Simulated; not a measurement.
# Charge state 0 of C_S in MgSc2S4 (Fd-3m)

One charge state (0) of a substitutional impurity in MgSc2S4 (Fd-3m), run in a cell of 56 host atoms with 1 S taken out and 1 C put in.

Program: an electronic-structure code. Level of theory: plane-wave PAW DFT, PBEsol; relaxation and single points of a defect supercell. Results are calculated unless marked as measured.

### Step 1. The structure

The cell holds 56 atoms: 8 Mg, 16 Sc, 31 S and 1 C. Its edges and angles: a = 10.581 Å, b = 10.581 Å, c = 10.581 Å, α = 90.0°, β = 90.0°, γ = 90.0°. It derives from MgSc2S4 (space group Fd-3m). Nearest the centre at fractional (0.383, 0.617, 0.617): C26 at 0.00 Å, Mg6 at 2.44 Å, Sc12 at 2.56 Å, Sc13 at 2.56 Å, Sc18 at 2.56 Å, S55 at 3.50 Å, S41 at 3.50 Å, S40 at 3.50 Å.

The host's dielectric constants go in as inputs: 6.61 for the electrons alone, 15.67 with the ions, from a response run on this crystal (DFPT, PBEsol) at that run's own cell.

The cell's shortest repeat is 10.6 Å.

Spin is on, and the cell's moment is fixed at 2 μB.

### Step 2. Relaxation, PBEsol

Each atom starts 0.05 Å or so off its site in a random direction: a symmetric start keeps its symmetry, and would miss off-centre moves and Jahn–Teller distortions. Forces are taken at one point at (¼, ¼, ¼). The moment is locked at 2 μB to get this spin state; other moments, where tried, are runs of their own.

File q0_M2.relax/input.yaml:

```yaml
crystal:
  lattice:
    - [10.58071308, 0.0, 0.0]
    - [0.0, 10.58071308, 0.0]
    - [0.0, 0.0, 10.58071308]
  atoms:
    - { symbol: Mg, position: [0.0, 0.0, 0.0] }
    - { symbol: Mg, position: [0.0, 0.5, 0.5] }
    - { symbol: Mg, position: [0.5, 0.0, 0.5] }
    - { symbol: Mg, position: [0.5, 0.5, 0.0] }
    - { symbol: Mg, position: [0.25, 0.25, 0.25] }
    - { symbol: Mg, position: [0.25, 0.75, 0.75] }
    - { symbol: Mg, position: [0.75, 0.25, 0.75] }
    - { symbol: Mg, position: [0.75, 0.75, 0.25] }
    - { symbol: Sc, position: [0.125, 0.125, 0.625] }
    - { symbol: Sc, position: [0.125, 0.625, 0.125] }
    - { symbol: Sc, position: [0.625, 0.125, 0.125] }
    - { symbol: Sc, position: [0.625, 0.625, 0.625] }
    - { symbol: Sc, position: [0.375, 0.375, 0.625] }
    - { symbol: Sc, position: [0.375, 0.875, 0.125] }
    - { symbol: Sc, position: [0.875, 0.375, 0.125] }
    - { symbol: Sc, position: [0.875, 0.875, 0.625] }
    - { symbol: Sc, position: [0.375, 0.125, 0.875] }
    - { symbol: Sc, position: [0.375, 0.625, 0.375] }
    - { symbol: Sc, position: [0.875, 0.125, 0.375] }
    - { symbol: Sc, position: [0.875, 0.625, 0.875] }
    - { symbol: Sc, position: [0.125, 0.375, 0.875] }
    - { symbol: Sc, position: [0.125, 0.875, 0.375] }
    - { symbol: Sc, position: [0.625, 0.375, 0.375] }
    - { symbol: Sc, position: [0.625, 0.875, 0.875] }
    - { symbol: S, position: [0.38308278, 0.11691722, 0.11691722] }
    - { symbol: C, position: [0.38308278, 0.61691722, 0.61691722] }
    - { symbol: S, position: [0.88308278, 0.11691722, 0.61691722] }
    - { symbol: S, position: [0.88308278, 0.61691722, 0.11691722] }
    - { symbol: S, position: [0.36691722, 0.36691722, 0.86691722] }
    - { symbol: S, position: [0.36691722, 0.86691722, 0.36691722] }
    - { symbol: S, position: [0.86691722, 0.36691722, 0.36691722] }
    - { symbol: S, position: [0.86691722, 0.86691722, 0.86691722] }
    - { symbol: S, position: [0.36691722, 0.13308278, 0.63308278] }
    - { symbol: S, position: [0.36691722, 0.63308278, 0.13308278] }
    - { symbol: S, position: [0.86691722, 0.13308278, 0.13308278] }
    - { symbol: S, position: [0.86691722, 0.63308278, 0.63308278] }
    - { symbol: S, position: [0.11691722, 0.11691722, 0.38308278] }
    - { symbol: S, position: [0.11691722, 0.61691722, 0.88308278] }
    - { symbol: S, position: [0.61691722, 0.11691722, 0.88308278] }
    - { symbol: S, position: [0.61691722, 0.61691722, 0.38308278] }
    - { symbol: S, position: [0.38308278, 0.38308278, 0.38308278] }
    - { symbol: S, position: [0.38308278, 0.88308278, 0.88308278] }
    - { symbol: S, position: [0.88308278, 0.38308278, 0.88308278] }
    - { symbol: S, position: [0.88308278, 0.88308278, 0.38308278] }
    - { symbol: S, position: [0.13308278, 0.36691722, 0.63308278] }
    - { symbol: S, position: [0.13308278, 0.86691722, 0.13308278] }
    - { symbol: S, position: [0.63308278, 0.36691722, 0.13308278] }
    - { symbol: S, position: [0.63308278, 0.86691722, 0.63308278] }
    - { symbol: S, position: [0.13308278, 0.13308278, 0.86691722] }
    - { symbol: S, position: [0.13308278, 0.63308278, 0.36691722] }
    - { symbol: S, position: [0.63308278, 0.13308278, 0.36691722] }
    - { symbol: S, position: [0.63308278, 0.63308278, 0.86691722] }
    - { symbol: S, position: [0.11691722, 0.38308278, 0.11691722] }
    - { symbol: S, position: [0.11691722, 0.88308278, 0.61691722] }
    - { symbol: S, position: [0.61691722, 0.38308278, 0.61691722] }
    - { symbol: S, position: [0.61691722, 0.88308278, 0.11691722] }
  host:
    repeats: [1, 1, 1]
    atoms:
      - { symbol: Mg, position: [0.0, 0.0, 0.0] }
      - { symbol: Mg, position: [0.0, 0.5, 0.5] }
      # ... 54 more atoms of the perfect host
basis:
  ecutwfc: 420
  xc_grid: 2
hamiltonian:
  xc: pbesol
kpoints:
  mp_grid: { grid: [1, 1, 1], shift: [0.25, 0.25, 0.25] }
magnetization:
  spin_polarized: true
  initial_magnetization: 2
  spin_locking: { lock_magnetization: hard }
scf:
  occupations: { method: fixed }
  max_iter: 60
output:
  forces: true
  charged_corrections:
    epsilon: 6.61
    static_epsilon: 15.67
    defect_position: [0.383083, 0.616917, 0.616917]
relax:
  f_tol: 0.02
  max_steps: 80
  random_displacement: { amplitude: 0.05, seed: 5924 }
checkpoint:
  write: "../q0_M2.relax.run"
  compress: false
  write_wavefunctions: true
  write_every: 100000
```

Started as:

```console
$ dft run input.yaml --threads 4 --pin off --max-ram 7536MiB --backend cpu --events-out ev --progress --plain --runs-dir out
```

Numbers of over 12 decimals in the logs are rounded to 6 here.

Log:

```text
[... repeated set-up lines and file paths are left out, and long positions are rounded to six places ...]
Engine: dft, x86_64-unknown-linux-gnu
Pseudopotentials: kind: paw
Pseudopotential: Mg, paw, valence charge 10, recommended cutoff 420 eV (normal), Mg.paw
Pseudopotential: Sc, paw, valence charge 11, recommended cutoff 420 eV (normal), Sc.paw
Pseudopotential: S, paw, valence charge 6, recommended cutoff 420 eV (normal), S.paw
Pseudopotential: C, paw, valence charge 4, recommended cutoff 420 eV (normal), C.paw
Functional definition: PBEsol
  exchange = pbesol_x
  correlation = pbesol_c
Crystal: 56 atoms, lattice volume = 1184.527 Å³
Basis set: ecut = 420 eV, 23031 PW (Γ), exchange–correlation on 144×144×144 points (8 copies of the dense FFT grid, shifted against one another)
Bands: 280, of which v1, the nominal top of the filled ones, is band 223 counted from 1 (222 counted from 0)
Symmetry: 1 space group operations
k-points: 1
Non-local potential: Mg, projectors of the file, l = 0: 3, l = 1: 2, l = 2: 1
Non-local potential: Sc, projectors of the file, l = 0: 3, l = 1: 2, l = 2: 3, l = 3: 1
Non-local potential: S, projectors of the file, l = 0: 2, l = 1: 2, l = 2: 2
Non-local potential: C, projectors of the file, l = 0: 2, l = 1: 2, l = 2: 1
PAW form: soft (Blöchl's): semilocal exchange-correlation on the pseudo side does not see the compensation charge
PAW frozen core: Mg, regenerated for the run's functional, and the local potential with it (the file was generated under x = pbe(κ = 0.804, μ = 0.219515), c = pbe(β = 0.066725))
PAW frozen core: Sc, regenerated for the run's functional, and the local potential with it (the file was generated under x = pbe(κ = 0.804, μ = 0.219515), c = pbe(β = 0.066725))
PAW frozen core: S, regenerated for the run's functional, and the local potential with it (the file was generated under x = pbe(κ = 0.804, μ = 0.219515), c = pbe(β = 0.066725))
PAW frozen core: C, regenerated for the run's functional, and the local potential with it (the file was generated under x = pbe(κ = 0.804, μ = 0.219515), c = pbe(β = 0.066725))
PAW one-centre angular grid: Mg, 110 points (default); XC on 64 Gauss nodes
PAW one-centre angular grid: Sc, 590 points (default); XC on 64 Gauss nodes
PAW one-centre angular grid: S, 110 points (default); XC on 64 Gauss nodes
PAW one-centre angular grid: C, 110 points (default); XC on 64 Gauss nodes
Initial density: superposition of atomic densities (chi_scale 0.1, normalization cell, long waves kept (reshape's long-wave potential 0.04 eV rms))
Starting moments: Σ|m| = 2 μB on 56 of 56 sites
Initial wavefunctions: pseudopotential atomic-orbital guess
Functional: x = pbesol(κ = 0.804, μ = 0.123457), c = pbesol(β = 0.046)
SCF iter   1: F=—  HF=-76858.651028 eV  |F-HF|=—  |Δ(HF+E_count)|=         —  Δρ=1.97e-2 (↑1.97e-2 ↓1.97e-2)  dr2=4.25e1  dr2_m=1.84e-1  M=2.000 μB ∫|m|=2.012 μB  β_m=0.30  ethr=3.10e-3  ⟨swp⟩=3.0  Hψ=1698  notcnv=0  defer=100
preconditioner: auto → Resta (q_TF=auto, 2.318 Å⁻¹)  ε∞=7.0  [insulator: Δε(μ)=0.107 eV  Ē_g=7.010 eV  n_scr=250 (ndim 8)  ℏωp=17.2 eV  f_vac=0.000  ε∞_Penn≈7.0]
spin=Collinear: Resta preconditioning applied to the charge; magnetization (m = ρ↑ − ρ↓) channel mixes plain (no charge-response kernel on spin).
SCF iter   2: F=—  HF=-76853.916276 eV  |F-HF|=—  |Δ(HF+E_count)|=    4.73e0  Δρ=1.49e-2 (↑1.28e-2 ↓1.49e-2)  dr2=1.51e1  dr2_m=3.52e-1  M=2.000 μB ∫|m|=2.044 μB  β_m=0.48  ethr=3.10e-3  ⟨swp⟩=3.0  Hψ=802  notcnv=0  defer=106
SCF iter   3: F=—  HF=-76851.813313 eV  |F-HF|=—  |Δ(HF+E_count)|=    2.10e0  Δρ=7.74e-3 (↑7.74e-3 ↓5.42e-3)  dr2=3.32e0  dr2_m=9.82e-2  M=2.000 μB ∫|m|=2.060 μB  β_m=0.53  ethr=3.10e-3  ⟨swp⟩=2.5  Hψ=661  notcnv=0  defer=107
SCF iter   4: F=—  HF=-76851.465684 eV  |F-HF|=—  |Δ(HF+E_count)|=   3.48e-1  Δρ=2.29e-3 (↑2.10e-3 ↓2.29e-3)  dr2=3.27e-1  dr2_m=2.11e-3  M=2.000 μB ∫|m|=2.081 μB  β_m=0.58  ethr=7.45e-4  ⟨swp⟩=2.5  Hψ=797  notcnv=0  defer=109
SCF iter   5: F=—  HF=-76851.476485 eV  |F-HF|=—  |Δ(HF+E_count)|=   1.08e-2  Δρ=1.19e-3 (↑9.71e-4 ↓1.19e-3)  dr2=6.99e-2  dr2_m=1.15e-3  M=2.000 μB ∫|m|=2.087 μB  β_m=0.79  ethr=7.33e-5  ⟨swp⟩=3.0  Hψ=684  notcnv=0  defer=110
SCF iter   6: F=—  HF=-76851.508686 eV  |F-HF|=—  |Δ(HF+E_count)|=   3.22e-2  Δρ=3.56e-4 (↑3.56e-4 ↓2.99e-4)  dr2=6.65e-3  dr2_m=1.84e-4  M=2.000 μB ∫|m|=2.081 μB  β_m=0.87  ethr=1.57e-5  ⟨swp⟩=2.5  Hψ=658  notcnv=0  defer=110
SCF iter   7: F=—  HF=-76851.514900 eV  |F-HF|=—  |Δ(HF+E_count)|=   6.21e-3  Δρ=1.47e-4 (↑1.40e-4 ↓1.47e-4)  dr2=1.56e-3  dr2_m=4.72e-6  M=2.000 μB ∫|m|=2.080 μB  β_m=0.84  ethr=1.49e-6  ⟨swp⟩=2.5  Hψ=916  notcnv=0  defer=110
SCF iter   8: F=—  HF=-76851.515545 eV  |F-HF|=—  |Δ(HF+E_count)|=   6.45e-4  Δρ=4.23e-5 (↑3.94e-5 ↓4.23e-5)  dr2=1.07e-4  dr2_m=1.24e-6  M=2.000 μB ∫|m|=2.079 μB  β_m=0.92  ethr=3.49e-7  ⟨swp⟩=2.0  Hψ=917  notcnv=0  defer=110
SCF iter   9: F=—  HF=-76851.515700 eV  |F-HF|=—  |Δ(HF+E_count)|=   1.56e-4  Δρ=1.03e-5 (↑1.02e-5 ↓1.03e-5)  dr2=5.87e-6  dr2_m=1.21e-7  M=2.000 μB ∫|m|=2.079 μB  β_m=0.96  ethr=2.39e-8  ⟨swp⟩=2.0  Hψ=715  notcnv=0  defer=110
SCF iter  10: F=-76851.515707 eV  HF=-76851.515708 eV  |F-HF|=8.61e-7  |Δ(HF+E_count)|=   7.51e-6  Δρ=4.20e-6 (↑4.20e-6 ↓4.19e-6)  dr2=1.43e-6  dr2_m=5.28e-9  M=2.000 μB ∫|m|=2.079 μB  ethr=1.32e-9  ⟨swp⟩=3.0  Hψ=1364  notcnv=0
SCF 1 converged in 10 iterations: F = -76851.515707 eV  dr2 = 1.43e-6
  greatest PAW one-centre occupation: 1.000 electrons in one spin orbital (limit 2), on the Mg atom at site 7 (counted from 0), in its partial waves of l = 0
relax step   1: F+E_penalty+E_count = -76851.51570675 eV  Δ(F+E_penalty+E_count) = +0.000e0 eV  max|allowed force component| = 9.184e-1 eV/Å  Δτ_max = 0.0000 Å  (10 SCF iters, dr2 threshold 1.00e-5 eV, accepted)
[... the SCF cycles and remarks between the steps are left out from here to the last step ...]
relax step   2: F+E_penalty+E_count = -76852.26522469 eV  Δ(F+E_penalty+E_count) = -7.495e-1 eV  max|allowed force component| = 3.137e-1 eV/Å  Δτ_max = 0.1998 Å  (7 SCF iters, dr2 threshold 5.27e-5 eV, accepted)
relax step   3: F+E_penalty+E_count = -76852.40524616 eV  Δ(F+E_penalty+E_count) = -1.400e-1 eV  max|allowed force component| = 1.087e-1 eV/Å  Δτ_max = 0.1014 Å  (7 SCF iters, dr2 threshold 6.15e-6 eV, accepted)
relax step   4: F+E_penalty+E_count = -76852.41207693 eV  Δ(F+E_penalty+E_count) = -6.831e-3 eV  max|allowed force component| = 4.669e-2 eV/Å  Δτ_max = 0.0421 Å  (8 SCF iters, dr2 threshold 1.38e-6 eV, accepted)
relax step   5: F+E_penalty+E_count = -76852.41284811 eV  Δ(F+E_penalty+E_count) = -7.712e-4 eV  max|allowed force component| = 3.504e-2 eV/Å  Δτ_max = 0.0210 Å  (8 SCF iters, accepted)
SCF iter   1: F=—  HF=-76852.412677 eV  |F-HF|=—  |Δ(HF+E_count)|=         —  Δρ=1.90e-4 (↑1.45e-4 ↓1.90e-4)  dr2=1.01e-3  dr2_m=7.55e-5  M=2.000 μB ∫|m|=2.081 μB  β_m=0.30  ethr=2.10e-6  ⟨swp⟩=5.0  Hψ=1129  notcnv=0  defer=110
SCF iter   2: F=—  HF=-76852.412638 eV  |F-HF|=—  |Δ(HF+E_count)|=   3.81e-5  Δρ=1.38e-4 (↑1.03e-4 ↓1.38e-4)  dr2=4.03e-4  dr2_m=4.48e-5  M=2.000 μB ∫|m|=2.081 μB  β_m=0.59  ethr=2.27e-7  ⟨swp⟩=2.0  Hψ=691  notcnv=0  defer=109
SCF iter   3: F=—  HF=-76852.412682 eV  |F-HF|=—  |Δ(HF+E_count)|=   4.39e-5  Δρ=4.19e-5 (↑2.26e-5 ↓4.19e-5)  dr2=2.68e-5  dr2_m=5.71e-6  M=2.000 μB ∫|m|=2.081 μB  β_m=0.69  ethr=9.03e-8  ⟨swp⟩=2.0  Hψ=855  notcnv=0  defer=100
SCF iter   4: F=—  HF=-76852.413622 eV  |F-HF|=—  |Δ(HF+E_count)|=   9.40e-4  Δρ=1.74e-5 (↑6.60e-6 ↓1.74e-5)  dr2=4.91e-6  dr2_m=1.03e-6  M=2.000 μB ∫|m|=2.081 μB  β_m=0.83  ethr=6.01e-9  ⟨swp⟩=2.5  Hψ=855  notcnv=0  defer=100
SCF iter   5: F=—  HF=-76852.413625 eV  |F-HF|=—  |Δ(HF+E_count)|=   2.15e-6  Δρ=7.37e-6 (↑4.50e-6 ↓7.37e-6)  dr2=1.56e-6  dr2_m=1.66e-7  M=2.000 μB ∫|m|=2.081 μB  β_m=0.87  ethr=1.10e-9  ⟨swp⟩=3.0  Hψ=827  notcnv=0  defer=100
SCF iter   6: F=—  HF=-76852.413625 eV  |F-HF|=—  |Δ(HF+E_count)|=   1.85e-7  Δρ=3.16e-6 (↑2.00e-6 ↓3.16e-6)  dr2=2.97e-7  dr2_m=2.95e-8  M=2.000 μB ∫|m|=2.081 μB  β_m=0.92  ethr=3.50e-10  ⟨swp⟩=3.0  Hψ=864  notcnv=0  defer=100
SCF iter   7: F=-76852.413625 eV  HF=-76852.413625 eV  |F-HF|=1.38e-8  |Δ(HF+E_count)|=   2.78e-8  Δρ=8.07e-7 (↑5.97e-7 ↓8.07e-7)  dr2=3.16e-8  dr2_m=1.87e-9  M=2.000 μB ∫|m|=2.081 μB  ethr=2.24e-11  ⟨swp⟩=4.0  Hψ=1725  notcnv=0
SCF 6 converged in 7 iterations: F = -76852.413625 eV  dr2 = 3.16e-8
relax step   6: F+E_penalty+E_count = -76852.41362482 eV  Δ(F+E_penalty+E_count) = -7.767e-4 eV  max|allowed force component| = 8.827e-3 eV/Å  Δτ_max = 0.0089 Å  (7 SCF iters, accepted)
NSCF: frozen V_eff on 1 k-points
the band table was solved once a step of the walk had ended and its energy, with any forces and stress, was formed, with the checks that follow a solve (2384 applications of the Hamiltonian). They found nothing against the state; [...]
SCF converged after 7 iterations
Stability checked in part: among states of this total moment the steps that led to this state did not find it unstable. No probe was made; neither looks for a lower state of another moment (fixed_total_moment; see scf.lower_state_search)
Magnetization: 2.0000 μB (224.0000 up, 222.0000 down)
Absolute magnetization: 2.0870 μB (∫|ρ↑−ρ↓|, with the PAW one-centre terms)
Spin contamination: 0.0120 ħ² per cell (⟨S²⟩ above its minimum at these occupations)
Per-site moments (μB) at R_I (Å): [(0.000272844, 1.008741), (0.000636154, 1.005619), (0.000308565, 1.005595), [... 53 left out ...]
Free energy (F): -76852.413625 eV
Harris-Foulkes:  -76852.413625 eV  (|F-HF|=1.38e-8)
Internal energy: -76852.413625 eV  (E = F + TS)
E sigma→0 (E₀):  -76852.413625 eV
Fermi energy:    5.882057 (↑ 5.758074, ↓ 5.882057) eV
--- Per-component energies (eV) ---
  E_band       = -5854.093672
  E_kinetic    = 8209.808276
  E_local      = -33483.249186  (includes V_loc(G=0)·N_el)
  E_nonlocal   = 2973.111127
  E_hartree    = 11907.833974
  E_xc         = -4943.632834
  E_vxc        = -5165.777481  (∫ρ·V_xc dr)
  E_paw        = -35350.922301  (= ΣΔE_a)
  E_vpaw       = -2203.656400  (= ΣTr[D̂ρ^β])
  E_aug_tail   = 0.000197  (compensation charges beyond the density's cutoff)
  E_ewald      = -26169.839706
  E_core_change = 4.476828  (= ΣΔE_core)
  E_smearing   = -0.000000  (= −TS)
  E_closure    = -0.000000  (closes the sum)
  Σ components = -76852.413625   (vs F -76852.413625, Δ=0.00e0)
--- Forces (eV/Å), atoms counted from 1 ---
  atom   1  Mg     0.00003293    -0.00013593    -0.00082109
  atom   2  Mg     0.00139435    -0.00092150    -0.00142112
  [... 3 atoms left out ...]
  atom   6  Mg     0.00340961    -0.00109641    -0.00100901
  [... 5 atoms left out ...]
  atom  12  Sc     0.00838804    -0.00077387     0.00025999
  atom  13  Sc     0.00011539     0.00119977     0.00037007
  [... 4 atoms left out ...]
  atom  18  Sc     0.00015524    -0.00002159     0.00185033
  [... 7 atoms left out ...]
  atom  26  C     -0.00882687    -0.00000499    -0.00150141
  [... 13 atoms left out ...]
  atom  40  S     -0.00134723     0.00146469    -0.00119547
  atom  41  S      0.00077840     0.00194503     0.00103300
  [... 3 atoms left out ...]
  atom  45  S     -0.00010301     0.00081938     0.00011807
  [... 4 atoms left out ...]
  atom  50  S     -0.00043327     0.00075519     0.00071031
  [... 4 atoms left out ...]
  atom  55  S     -0.00069365    -0.00115377     0.00139053
  [... 1 atom left out ...]
  max |Σ_I F_I| component: 4.75e-5 eV/Å
--- Band table (eV) ---
  k-point 0 ↑: bands = ["-68.5751", "-68.5722", "-68.5721", "-68.5419", [... 272 left out ...] "9.9577", "9.9874", "10.0322", "10.0591"]
  k-point 0 ↓: bands = ["-68.5750", "-68.5718", "-68.5718", "-68.5418", [... 272 left out ...] "9.9826", "10.0058", "10.0401", "10.0778"]
--- Relaxed structure (6 steps of the walk, 6 accepted, 0 SCFs on fresh bases) ---
  F+E_penalty+E_count = -76852.41362482 eV   max|allowed force component| = 8.827e-3 eV/Å
  atoms:
    - { symbol: Mg, position: [0.002180, -0.001030, -0.001331] }
    - { symbol: Mg, position: [-0.003672, 0.501617, 0.501322] }
    [... 3 atoms left out ...]
    - { symbol: Mg, position: [0.270902, 0.732261, 0.731962] }
    [... 5 atoms left out ...]
    - { symbol: Sc, position: [0.611758, 0.624947, 0.624619] }
    - { symbol: Sc, position: [0.376053, 0.386374, 0.622187] }
    [... 4 atoms left out ...]
    - { symbol: Sc, position: [0.376061, 0.622477, 0.386058] }
    [... 7 atoms left out ...]
    - { symbol: C, position: [0.389930, 0.607667, 0.607386] }
    [... 13 atoms left out ...]
    - { symbol: S, position: [0.616653, 0.617811, 0.383756] }
    - { symbol: S, position: [0.383514, 0.381764, 0.381487] }
    [... 3 atoms left out ...]
    - { symbol: S, position: [0.134318, 0.370656, 0.632054] }
    [... 4 atoms left out ...]
    - { symbol: S, position: [0.134332, 0.632348, 0.370359] }
    [... 4 atoms left out ...]
    - { symbol: S, position: [0.616636, 0.384076, 0.617509] }
    [... 1 atom left out ...]
```

The job ended after 1.9 min (4 threads of Intel Xeon 6975P-C (Granite Rapids), shared host; peak memory 3.6 GiB; 7.4 min of CPU time).

Step by step:

```csv
step,energy less that of the first step (eV),largest force component (eV/Å)
1,0.0000,0.9184
2,-0.7495,0.3137
3,-0.8895,0.1087
4,-0.8964,0.0467
5,-0.8971,0.0350
6,-0.8979,0.0088
```

The atoms that moved most (Å, from the sites as typed, ahead of the random displacement, the mean shift of all atoms taken out):

```csv
atom,dx,dy,dz,length
Mg6,0.216,-0.189,-0.189,0.344
C26,0.068,-0.099,-0.099,0.156
Sc12,-0.145,-0.002,-0.002,0.145
Sc13,0.006,0.119,-0.028,0.122
Sc18,0.006,-0.028,0.119,0.122
S36,-0.098,-0.012,-0.012,0.100
S34,0.013,-0.007,0.075,0.077
S33,0.013,0.075,-0.007,0.077
```

The largest force component ends at 0.0088 eV/Å, within the tolerance of 0.02 eV/Å. The energy fell by 0.90 eV, counted from the randomly displaced start.

Neighbours of C26 at the end:

```csv
atom,distance (Å)
Mg6,2.250
Sc13,2.351
Sc18,2.352
Sc12,2.361
S55,3.371
S40,3.371
S41,3.381
S45,3.698
S50,3.698
S29,3.710
S30,3.710
S52,3.746
S48,3.747
```

(Part 1 of 2 ends here.)

[Logs are printed without paths, hosts, clocks, repeated set-up lines and the standing remarks that a program may print on its own settings, such as how far it seeks lower states.]

[Hosts, paths, dates, database ids (printed as entryN), source tags and the programs' standing remarks are cut or masked in the printed files.]

[A defect's name tells the site on which it was built; relaxed atoms can leave that site.]

[For some hosts the program warned that the k-mesh of the response run may be too coarse for force constants and the static dielectric constant; such warnings are not shown here.]
